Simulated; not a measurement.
# HfS2 (P-3m1): modes against biaxial strain in the (0001) plane, that of a and b, part 2 of 3

Wanted: the shifts of the zone-centre modes of HfS2 (P-3m1) with strain.

DFT PBE+D3(BJ), scalar-relativistic, plane waves, PAW; PAW set soft_1.

So far. Step 3 (Tight relaxation): The largest force component left is 0.064 meV/Å and the pressure is 0.000 GPa, within the tolerances set. The cell now holds 21.65 Å³/atom.

## Step 4: Zone-centre response at rest

The modes at rest are the reference of the series, and the response to a field gives the dielectric tensor and the Born charges.

The input, input.yaml:

```yaml
crystal:
  lattice:
    - [3.6056768434, 0.0, 0.0]
    - [-1.8028384217, 3.1226077443, 0.0]
    - [0.0, 0.0, 5.7681146342]
  atoms:
    - { symbol: S, position: [0.6666666667, 0.3333333333, 0.747481066] }
    - { symbol: S, position: [0.3333333333, 0.6666666667, 0.252518934] }
    - { symbol: Hf, position: [0.0, 0.0, 0.0] }
kpoints:
  mp_grid: { grid: [12, 12, 8] }
hamiltonian:
  xc: pbe
  dispersion: d3bj
  pseudopotentials: { kind: paw, paw: { folder: soft_1 } }
scf:
  occupations: { method: fixed }
output:
  eigenvalues: true
phonons:
  method: dfpt
  dielectric: true
  rigid_motions: translations
```

Command:

```sh
dft run input.yaml --threads 4 --pin off --max-ram 10240MiB --backend cpu --events-out ev --progress --plain --runs-dir out
```

Numbers of over 12 decimals in the logs are rounded to 6 here.

Output:

```text
[...]
Crystal: 3 atoms, lattice volume = 64.944 Å³
Basis set: ecut = 420 eV, 1243 PW (Γ), exchange–correlation on 50×50×80 points (8 copies of the dense FFT grid, shifted against one another)
Bands: 23, of which v1, the nominal top of the filled ones, is band 19 counted from 1 (18 counted from 0)
Symmetry: 12 space group operations
k-points: 320 of 1152 (irreducible under 2 space group operations, time reversal used)
[...]
SCF iter   1: F=—  HF=-17533.583567 eV  |F-HF|=—  |Δ(HF+E_count)|=         —  Δρ=6.16e-2  dr2=7.32e0  ethr=3.10e-3  ⟨swp⟩=4.7  Hψ=28997  notcnv=0  defer=593
[...]
SCF iter  12: F=-17532.007286 eV  HF=-17532.007286 eV  |F-HF|=3.64e-12  |Δ(HF+E_count)|=  2.69e-10  Δρ=2.73e-7  dr2=6.43e-11  ethr=1.00e-12  ⟨swp⟩=10.4  Hψ=55363  notcnv=0
SCF 1 converged in 12 iterations: F = -17532.007286 eV  dr2 = 6.43e-11
[...]
DFPT response loops at Γ: preconditioner auto → Resta (q_TF=auto, 2.495 Å⁻¹)  ε∞=8.4 (no band partly filled); β = 1.00, the filter's whole step (`scf.mixing.beta` (0.50) is not read by the response loops at its default; to damp them type it under 1.00, their step now; it binds the ground state too); Broyden in place of MSR1
── the response to a field inside a basis, on 12×12×8 k-points: an SCF that follows is theirs, and a resumed run solves both again ──
Bands: 20, of which v1, the nominal top of the filled ones, is band 19 counted from 1 (18 counted from 0)
k-points: 312 of 1152 (irreducible under 4 space group operations)
[...]
Eigensolver: Dense (312 Hₖ)
SCF iter   1: F=—  HF=-17532.002802 eV  |F-HF|=—  |Δ(HF+E_count)|=         —  Δρ=1.03e-4  dr2=1.17e-6  ethr=1.00e-1
[...]
SCF iter   4: F=-17532.002802 eV  HF=-17532.002802 eV  |F-HF|=3.31e-8  |Δ(HF+E_count)|=   2.04e-7  Δρ=1.51e-5  dr2=5.09e-8  ethr=5.97e-10
SCF 1 converged in 4 iterations: F = -17532.002802 eV  dr2 = 5.09e-8
[...]
SCF converged after 12 iterations
Free energy (F): -17532.007286 eV
[...]
Internal energy: -17532.007286 eV  (E = F + TS)
E sigma→0 (E₀):  -17532.007286 eV
Fermi energy:    9.065481 eV
[...]
--- Band table (eV; the first three rows and the last of 320) ---
  k-point 0: bands = [... 15 lower, 6.1583, 8.8887, 8.8887, 9.0655, 10.9168, 10.9168, 11.4680, 14.2227]
  k-point 1: bands = [... 15 lower, 6.1661, 8.7636, 8.8616, 8.8616, 10.9087, 10.9087, 11.5583, 14.2954]
  k-point 2: bands = [... 15 lower, 6.1854, 8.0829, 8.7975, 8.7975, 10.8887, 10.8887, 11.6883, 14.4801]
  k-point 319: bands = [... 15 lower, 6.2033, 6.5271, 7.0510, 7.5497, 11.4601, 11.6504, 13.0802, 14.3591]
--- Phonons (Γ-DFPT): 4 representative perturbations + reference, on 320 of 1152 k-points (Σ response iterations 15) ---
  k mesh reduced under 2 symmetry operations, with k and −k counted as one. Each operation leaves every solved perturbation unchanged. A smaller set is not considered because the run solves the response to a homogeneous field
  ASR residual: 1.052e-4 → 0.000e0 eV/Å²; symmetrization residual: 5.591e-5 eV/Å²
  pairwise dispersion correction: d3bj (s6 = 1.0, s8 = 0.7875, a1 = 0.4289, a2_bohr = 4.4407), with the weights of each atom's references fixed at the reference crystal's, and the forces and stress that the weights' published response gives there kept as a pressure on the atom's counted neighbours (hamiltonian.dispersion)
  ASR residual per site (eV/Å²): 5.17e-5 5.17e-5 1.05e-4
  Γ frequencies (cm⁻¹): 0.00 0.00 0.00 151.20 151.20 257.18 257.18 304.47 331.02
  ε∞ (high-frequency dielectric tensor):
       10.666651     0.000000     0.000000
        0.000000    10.666651     0.000000
        0.000000     0.000000     5.798400
  ε⁰ (static dielectric tensor: ions relaxed, cell fixed):
       42.174069     0.000000     0.000000
        0.000000    42.174069     0.000000
        0.000000     0.000000     6.487408
  ε⁰ − ε∞ (ionic part):
       31.507418     0.000000     0.000000
        0.000000    31.507418     0.000000
        0.000000     0.000000     0.689008
  softest optical mode at Γ: 151.20 cm⁻¹; the repairs (sum rule, projections) moved no ω² at Γ by more than (2.17 cm⁻¹)²
  Born effective charges Z* (e; rows j = field, columns β = displacement):
    site 0:
        -3.34829    0.00000   -0.00000
         0.00000   -3.34829   -0.00000
        -0.00000   -0.00000   -0.99710
    site 1:
        -3.34829    0.00000   -0.00000
         0.00000   -3.34829   -0.00000
        -0.00000   -0.00000   -0.99710
    site 2:
         6.69657    0.00000    0.00000
        -0.00000    6.69657    0.00000
         0.00000    0.00000    1.99420
  Z* charge neutrality: 3.234e-3 e pre-enforcement
  solved inside a basis spanned on kpoints, on 12×12×8 k-points, its susceptibility summed on 16×16×8: ε∞ is read to err by 4.1e-2, Z* by 4.8e-2 e (field_mesh: kpoints solves on kpoints); Z* is corrected for what the basis lacks
  optical modes at Γ without the LO–TO term, one row a degenerate level:
      ω (cm⁻¹)  modes    IR ((D/Å)²/amu)
        151.20      2            43.8633
        257.18      2             0.0000
        304.47      1             1.9449
        331.02      1             0.0000
  optical modes at Γ + LO–TO along q̂ = [1.0000, 0.0000, 0.0000]:
      ω (cm⁻¹)  modes    IR ((D/Å)²/amu)
        151.20      1            21.9316
        257.18      2             0.0000
        300.64      1            21.9316
        304.47      1             1.9449
        331.02      1             0.0000
  optical modes at Γ + LO–TO along q̂ = [0.0000, 1.0000, 0.0000]:
      ω (cm⁻¹)  modes    IR ((D/Å)²/amu)
        151.20      1            21.9316
        257.18      2             0.0000
        300.64      1            21.9316
        304.47      1             1.9449
        331.02      1             0.0000
  optical modes at Γ + LO–TO along q̂ = [0.0000, 0.0000, 1.0000]:
      ω (cm⁻¹)  modes    IR ((D/Å)²/amu)
        151.20      2            43.8633
        257.18      2             0.0000
        322.06      1             1.9449
        331.02      1             0.0000
```

The job ended after 2.1 min (4 threads of Arm Neoverse V2, shared host; peak memory 2 GiB).

The column dr2 measures how far the density is from self-consistency, as an energy; F and HF (Harris–Foulkes) agree once it is small.

This step gave:

- sum-rule residual before enforcement: 1.05e-4 eV/Å²
- miss of the charge sum rule: 0.003234 e
- estimated error of the dielectric tensor: 0.04096
- estimated error of the Born charges: 0.04792 e
- point group: -3m
- highest optical mode at the zone centre (no LO-TO term): 331.0 cm⁻¹
- lowest optical zone-centre mode: 151.2 cm⁻¹
- mean high-frequency dielectric constant: 9.044
- largest Born charge (third of the trace): 5.129 e
- mean static dielectric constant: 30.28
- top of the zone-centre spectrum with the field: 331.0 cm⁻¹

Without the LO-TO term. Patterns of degenerate modes are one choice out of their space. The modes at Γ (shares of kinetic energy by element, %):

| mode | frequency (cm⁻¹) | symmetry | S % | Hf % |
| --- | --- | --- | --- | --- |
| 1 | 0.0 | acoustic | 26 | 74 |
| 2 | 0.0 | acoustic | 26 | 74 |
| 3 | 0.0 | acoustic | 26 | 74 |
| 4 | 151.2 | Eu | 74 | 26 |
| 5 | 151.2 | Eu | 74 | 26 |
| 6 | 257.2 | Eg | 100 | 0 |
| 7 | 257.2 | Eg | 100 | 0 |
| 8 | 304.5 | A2u | 74 | 26 |
| 9 | 331.0 | A1g | 100 | 0 |

Displacements in mode 4 (151.2 cm⁻¹), the largest set to 1:
```
S1   0.00  1.00  0.00
S2   0.00  1.00  0.00
Hf3  0.00 -0.36  0.00
```

Displacements in mode 9 (331.0 cm⁻¹), the largest set to 1:
```
S1   0.00  0.00  1.00
S2   0.00  0.00 -1.00
Hf3  0.00  0.00  0.00
```

Optical modes at the zone centre, without and with the macroscopic field of the longitudinal modes; each column is sorted by frequency, so a row need not hold one and the same mode. Modes with and without the field, by row:

| rank among optical modes | no field (cm⁻¹) | q along (1, 0, 0) (cm⁻¹) | q along (0, 0, 1) (cm⁻¹) |
| --- | --- | --- | --- |
| 1 | 151.2 | 151.2 | 151.2 |
| 2 | 151.2 | 257.2 | 151.2 |
| 3 | 257.2 | 257.2 | 257.2 |
| 4 | 257.2 | 300.6 | 257.2 |
| 5 | 304.5 | 304.5 | 322.1 |
| 6 | 331 | 331 | 331 |

Born charge (rows field, columns displacement) (e), principal values of the symmetric part by kind of site:

| atom | atoms with these values | low | middle | high | mean |
| --- | --- | --- | --- | --- | --- |
| S1 | 2 | -3.35 | -3.35 | -1.00 | -2.56 |
| Hf3 | 1 | 1.99 | 6.70 | 6.70 | 5.13 |

In full for S1:

```
-3.35  0.00  0.00
 0.00 -3.35  0.00
 0.00  0.00 -1.00
```

High-frequency dielectric tensor:

```
10.67  0.00  0.00
 0.00 10.67  0.00
 0.00  0.00  5.80
```

Static dielectric tensor (ions relaxed, fixed cell):

```
42.17  0.00  0.00
 0.00 42.17  0.00
 0.00  0.00  6.49
```

Transverse modes. Lines of the infrared spectrum (strongest = 100):

| position (cm⁻¹) | label | relative intensity |
| --- | --- | --- |
| 151 | Eu | 100 |
| 257 | Eg | 0.0 |
| 304 | A2u | 4.4 |
| 331 | A1g | 0.0 |

Before it was imposed, the acoustic sum rule was missed by 1.1e-4 eV/Å² and the charge sum rule by 0.0032 e. Small misses are needed for a sound result but don't prove that mesh and cutoff are converged. The lowest optical mode is real, 151 cm⁻¹.

## Step 5: Relaxation of a member: biaxial strain of +4 % in the (0001) plane, that of a and b

The cell takes a biaxial strain of +4 % in the (0001) plane, that of a and b. The strained lengths are held, while the rest of the cell and the atoms relax.

input.yaml, the sections that differ from step 4:

```yaml
crystal:
  lattice:
    - [3.7499039172, 0.0, 0.0]
    - [-1.8749519586, 3.2475120541, 0.0]
    - [0.0, 0.0, 5.6970010285]
  atoms:
    - { symbol: S, position: [0.6666666667, 0.3333333333, 0.7531194441] }
    - { symbol: S, position: [0.3333333333, 0.6666666667, 0.2468805559] }
    - { symbol: Hf, position: [0.0, 0.0, 0.0] }
scf:
  occupations: { method: gaussian, width: 0.02 }
output:
  forces: true
  stress: true
  eigenvalues: true
relax:
  adjacent_minimum: "off"
  f_tol: 0.001
  max_steps: 60
  cell: { stress_tol: 0.01, fix: [a, b, gamma] }
# kpoints, hamiltonian: as in step 4
# phonons: removed
```

Output:

```text
[...]
Crystal: 3 atoms, lattice volume = 69.377 Å³
Basis set: ecut = 420 eV, 1387 PW (Γ), exchange–correlation on 54×54×80 points (8 copies of the dense FFT grid, shifted against one another)
Bands: 23, of which v1, the nominal top of the filled ones, is band 19 counted from 1 (18 counted from 0)
Symmetry: 12 space group operations
[...]
k-points: 131 of 1152
[...]
k-point 130: bands = [... 15 lower, 4.4400, 5.9528, 6.5226, 6.5226, 10.6096, 11.3925, 11.3925, 14.0921]
--- Relaxed structure (4 steps of the walk, 3 accepted, 1 SCFs on fresh bases) ---
[...]
cell:  # Å, volume = 69.0506 Å³
    - [3.749904, 0, 0.0]
    - [-1.874952, 3.247512, 0]
    - [0.0, 0, 5.670173]
  atoms:
    - { symbol: S, position: [0.666667, 0.333333, 0.755005] }
    - { symbol: S, position: [0.333333, 0.666667, 0.244995] }
    - { symbol: Hf, position: [0, 0, 0.0] }
[key lines of the parts left out:]
SCF converged after 9 iterations
Free energy (F): -17531.907586 eV
Fermi energy:    8.895213 eV
P = ⅓ Tr σ = -3.8449 GPa (-38.449 kbar)
```

It took 14 s on 4 threads; peak memory 0.49 GiB.

Relaxation path:

| step | energy less that of the first step (eV) | largest force component (eV/Å) | pressure (GPa) | volume (Å³) |
| --- | --- | --- | --- | --- |
| 1 | 0.0000 | 0.1820 | -4.72 | 69.38 |
| 2 | 0.0036 | 0.2727 | -2.67 | 69.35 |
| 3 | -0.0032 | 0.0008 | -3.86 | 69.09 |
| 4 | -0.0032 | 0.0001 | -3.85 | 69.05 |
| 5* | -0.0032 | 0.0002 | -3.84 | 69.05 |

Relaxation steps marked * repeat the geometry before them on a plane-wave basis chosen anew for their cell, so energy and pressure can jump there. Relaxation step 2 was tried and not accepted.

Forces are held to the 12 operations that the run works with; a distortion that breaks them can't arise in this run.

| conventional cell, symmetrised | before | after | change |
| --- | --- | --- | --- |
| a (Å) | 3.750 | 3.750 | +0.0 % |
| b (Å) | 3.750 | 3.750 | +0.0 % |
| c (Å) | 5.697 | 5.670 | -0.5 % |
| volume (Å³/atom) | 23.13 | 23.02 | -0.5 % |

The atoms that moved most (Å, as changes of fractional coordinates times the final cell):

| atom | dx | dy | dz | length |
| --- | --- | --- | --- | --- |
| S1 | 0.000 | 0.000 | 0.011 | 0.011 |
| S2 | 0.000 | 0.000 | -0.011 | 0.011 |

Final coordinates:

```xyz
3
Lattice="3.7499 0.0000 0.0000 -1.8750 3.2475 0.0000 0.0000 0.0000 5.6702" Properties=species:S:1:pos:R:3 pbc="T T T"
S     1.8750    1.0825    4.2810
S     0.0000    2.1650    1.3892
Hf    0.0000    0.0000    0.0000
```

Numbers from this step:

| Quantity | Value |
| --- | --- |
| pressure | -3.845 GPa |
| gap on the k-mesh | 1.058 eV |
| volume per atom | 23.02 Å³ |

The largest force component left is 0.16 meV/Å.

## Step 6: Zone-centre modes of the member: biaxial strain of +4 % in the (0001) plane, that of a and b

The zone-centre modes follow for biaxial strain of +4 % in the (0001) plane, that of a and b, with the response to a field.

input.yaml, the sections that differ from step 5:

```yaml
crystal:
  lattice:
    - [3.7499039172, 0.0, 0.0]
    - [-1.8749519586, 3.2475120541, 0.0]
    - [0.0, 0.0, 5.6701727292]
  atoms:
    - { symbol: S, position: [0.6666666667, 0.3333333333, 0.7550054658] }
    - { symbol: S, position: [0.3333333333, 0.6666666667, 0.2449945342] }
    - { symbol: Hf, position: [0.0, 0.0, 0.0] }
scf:
  occupations: { method: fixed }
output:
  eigenvalues: true
phonons:
  method: dfpt
  dielectric: true
  rigid_motions: translations
# kpoints, hamiltonian: as in step 5
# relax: removed
```

Output:

```text
[...]
Crystal: 3 atoms, lattice volume = 69.051 Å³
Basis set: ecut = 420 eV, 1375 PW (Γ), exchange–correlation on 54×54×80 points (8 copies of the dense FFT grid, shifted against one another)
Bands: 23, of which v1, the nominal top of the filled ones, is band 19 counted from 1 (18 counted from 0)
Symmetry: 12 space group operations
k-points: 320 of 1152 (irreducible under 2 space group operations, time reversal used)
[...]
SCF iter   1: F=—  HF=-17533.005095 eV  |F-HF|=—  |Δ(HF+E_count)|=         —  Δρ=5.39e-2  dr2=4.75e0  ethr=3.10e-3  ⟨swp⟩=4.8  Hψ=28909  notcnv=0  defer=546
[...]
SCF iter  12: F=-17531.907586 eV  HF=-17531.907586 eV  |F-HF|=5.82e-11  |Δ(HF+E_count)|=  5.82e-11  Δρ=2.72e-7  dr2=6.10e-11  ethr=1.00e-12  ⟨swp⟩=10.1  Hψ=54686  notcnv=0
SCF 1 converged in 12 iterations: F = -17531.907586 eV  dr2 = 6.10e-11
[...]
Bands: 20, of which v1, the nominal top of the filled ones, is band 19 counted from 1 (18 counted from 0)
k-points: 312 of 1152 (irreducible under 4 space group operations)
[...]
Eigensolver: Dense (312 Hₖ)
SCF iter   1: F=—  HF=-17531.903062 eV  |F-HF|=—  |Δ(HF+E_count)|=         —  Δρ=1.06e-4  dr2=1.12e-6  ethr=1.00e-1
[...]
SCF iter   4: F=-17531.903062 eV  HF=-17531.903062 eV  |F-HF|=3.69e-8  |Δ(HF+E_count)|=   2.54e-7  Δρ=1.42e-5  dr2=4.35e-8  ethr=6.11e-10
SCF 1 converged in 4 iterations: F = -17531.903062 eV  dr2 = 4.35e-8
[...]
SCF converged after 12 iterations
Free energy (F): -17531.907586 eV
[...]
Internal energy: -17531.907586 eV  (E = F + TS)
E sigma→0 (E₀):  -17531.907586 eV
Fermi energy:    8.366493 eV
[...]
--- Band table (eV; the first three rows and the last of 320) ---
  k-point 0: bands = [... 15 lower, 5.1370, 7.8759, 7.8759, 8.3665, 9.9679, 9.9679, 10.7984, 13.4165]
  k-point 1: bands = [... 15 lower, 5.1448, 7.8503, 7.8503, 8.1047, 9.9590, 9.9590, 10.8187, 13.4878]
  k-point 2: bands = [... 15 lower, 5.1639, 7.4896, 7.7890, 7.7890, 9.9369, 9.9369, 10.8415, 13.6703]
  k-point 319: bands = [... 15 lower, 5.3386, 5.8498, 6.4244, 6.9923, 10.5559, 10.9375, 11.6800, 13.4279]
[...]
ASR residual: 7.861e-5 → 0.000e0 eV/Å²; symmetrization residual: 7.624e-5 eV/Å²
[...]
ASR residual per site (eV/Å²): 3.21e-6 3.21e-6 7.86e-5
  Γ frequencies (cm⁻¹): 0.00 0.00 0.00 138.02 138.02 254.55 254.55 275.12 309.02
  ε∞ (high-frequency dielectric tensor):
        9.771174    -0.000000     0.000000
        0.000000     9.771174     0.000000
        0.000000     0.000000     5.062010
  ε⁰ (static dielectric tensor: ions relaxed, cell fixed):
       46.049037    -0.000000     0.000000
       -0.000000    46.049037     0.000000
        0.000000     0.000000     5.783947
  ε⁰ − ε∞ (ionic part):
       36.277863    -0.000000     0.000000
       -0.000000    36.277863     0.000000
        0.000000     0.000000     0.721937
[...]
Born effective charges Z* (e; rows j = field, columns β = displacement):
    site 0:
        -3.38190    0.00000   -0.00000
        -0.00000   -3.38190   -0.00000
        -0.00000   -0.00000   -0.95096
    site 1:
        -3.38190    0.00000   -0.00000
         0.00000   -3.38190   -0.00000
        -0.00000   -0.00000   -0.95096
    site 2:
         6.76379   -0.00000    0.00000
         0.00000    6.76379    0.00000
         0.00000    0.00000    1.90192
  Z* charge neutrality: 1.828e-3 e pre-enforcement
[...]
optical modes at Γ without the LO–TO term, one row a degenerate level:
      ω (cm⁻¹)  modes    IR ((D/Å)²/amu)
        138.02      2            44.7483
        254.55      2             0.0000
        275.12      1             1.7691
        309.02      1             0.0000
  optical modes at Γ + LO–TO along q̂ = [1.0000, 0.0000, 0.0000]:
      ω (cm⁻¹)  modes    IR ((D/Å)²/amu)
        138.02      1            22.3742
        254.55      2             0.0000
        275.12      1             1.7691
        299.63      1            22.3742
        309.02      1             0.0000
  optical modes at Γ + LO–TO along q̂ = [0.0000, 1.0000, 0.0000]:
      ω (cm⁻¹)  modes    IR ((D/Å)²/amu)
        138.02      1            22.3742
        254.55      2             0.0000
        275.12      1             1.7691
        299.63      1            22.3742
        309.02      1             0.0000
  optical modes at Γ + LO–TO along q̂ = [0.0000, 0.0000, 1.0000]:
      ω (cm⁻¹)  modes    IR ((D/Å)²/amu)
        138.02      2            44.7483
        254.55      2             0.0000
        294.08      1             1.7691
        309.02      1             0.0000
```

Elapsed: 2.2 min, on 4 threads; peak memory 2.1 GiB.

Numbers from this step:

```
sum-rule residual before enforcement                    : 7.86e-5 eV/Å²
miss of the charge sum rule                             : 0.001828 e
estimated error of the dielectric tensor                : 0.02796
estimated error of the Born charges                     : 0.02850 e
highest optical mode at the zone centre (no LO-TO term) : 309.0 cm⁻¹
lowest optical zone-centre mode                         : 138.0 cm⁻¹
mean high-frequency dielectric constant                 : 8.201
largest Born charge (third of the trace)                : 5.143 e
mean static dielectric constant                         : 32.63
top of the zone-centre spectrum with the field          : 309.0 cm⁻¹
```

Without the LO-TO term. Patterns of degenerate modes are one choice out of their space. Modes at Γ, with each element's share of the kinetic energy:

| mode | frequency (cm⁻¹) | symmetry | S % | Hf % |
| --- | --- | --- | --- | --- |
| 1 | 0.0 | acoustic | 26 | 74 |
| 2 | 0.0 | acoustic | 26 | 74 |
| 3 | 0.0 | acoustic | 26 | 74 |
| 4 | 138.0 | Eu | 74 | 26 |
| 5 | 138.0 | Eu | 74 | 26 |
| 6 | 254.6 | Eg | 100 | 0 |
| 7 | 254.6 | Eg | 100 | 0 |
| 8 | 275.1 | A2u | 74 | 26 |
| 9 | 309.0 | A1g | 100 | 0 |

Displacements in mode 4 (138.0 cm⁻¹), the largest set to 1:
```
S1   0.16  1.00  0.00
S2   0.16  1.00  0.00
Hf3 -0.06 -0.36  0.00
```

Displacements in mode 9 (309.0 cm⁻¹), the largest set to 1:
```
S1   0.00  0.00  1.00
S2   0.00  0.00 -1.00
Hf3  0.00  0.00  0.00
```

Transverse modes. Lines of the infrared spectrum (strongest = 100):

| position (cm⁻¹) | label | relative intensity |
| --- | --- | --- |
| 138 | Eu | 100 |
| 255 | Eg | 0.0 |
| 275 | A2u | 4.0 |
| 309 | A1g | 0.0 |

Without the LO-TO term the lowest optical mode is real, 138 cm⁻¹, and the highest lies at 309.0 cm⁻¹.

For the highest optical mode at the zone centre (no LO-TO term), step 4 gave 331 cm⁻¹; this run, with strain 4 %, gives 309 cm⁻¹ (-7 %).

(Part 2 of 3 ends here.)

[Logs are printed without paths, hosts, clocks, repeated set-up lines and the standing remarks that a program may print on its own settings, such as how far it seeks lower states.]

[Hosts, paths, dates, database ids (printed as entryN), source tags and the programs' standing remarks are cut or masked in the printed files.]
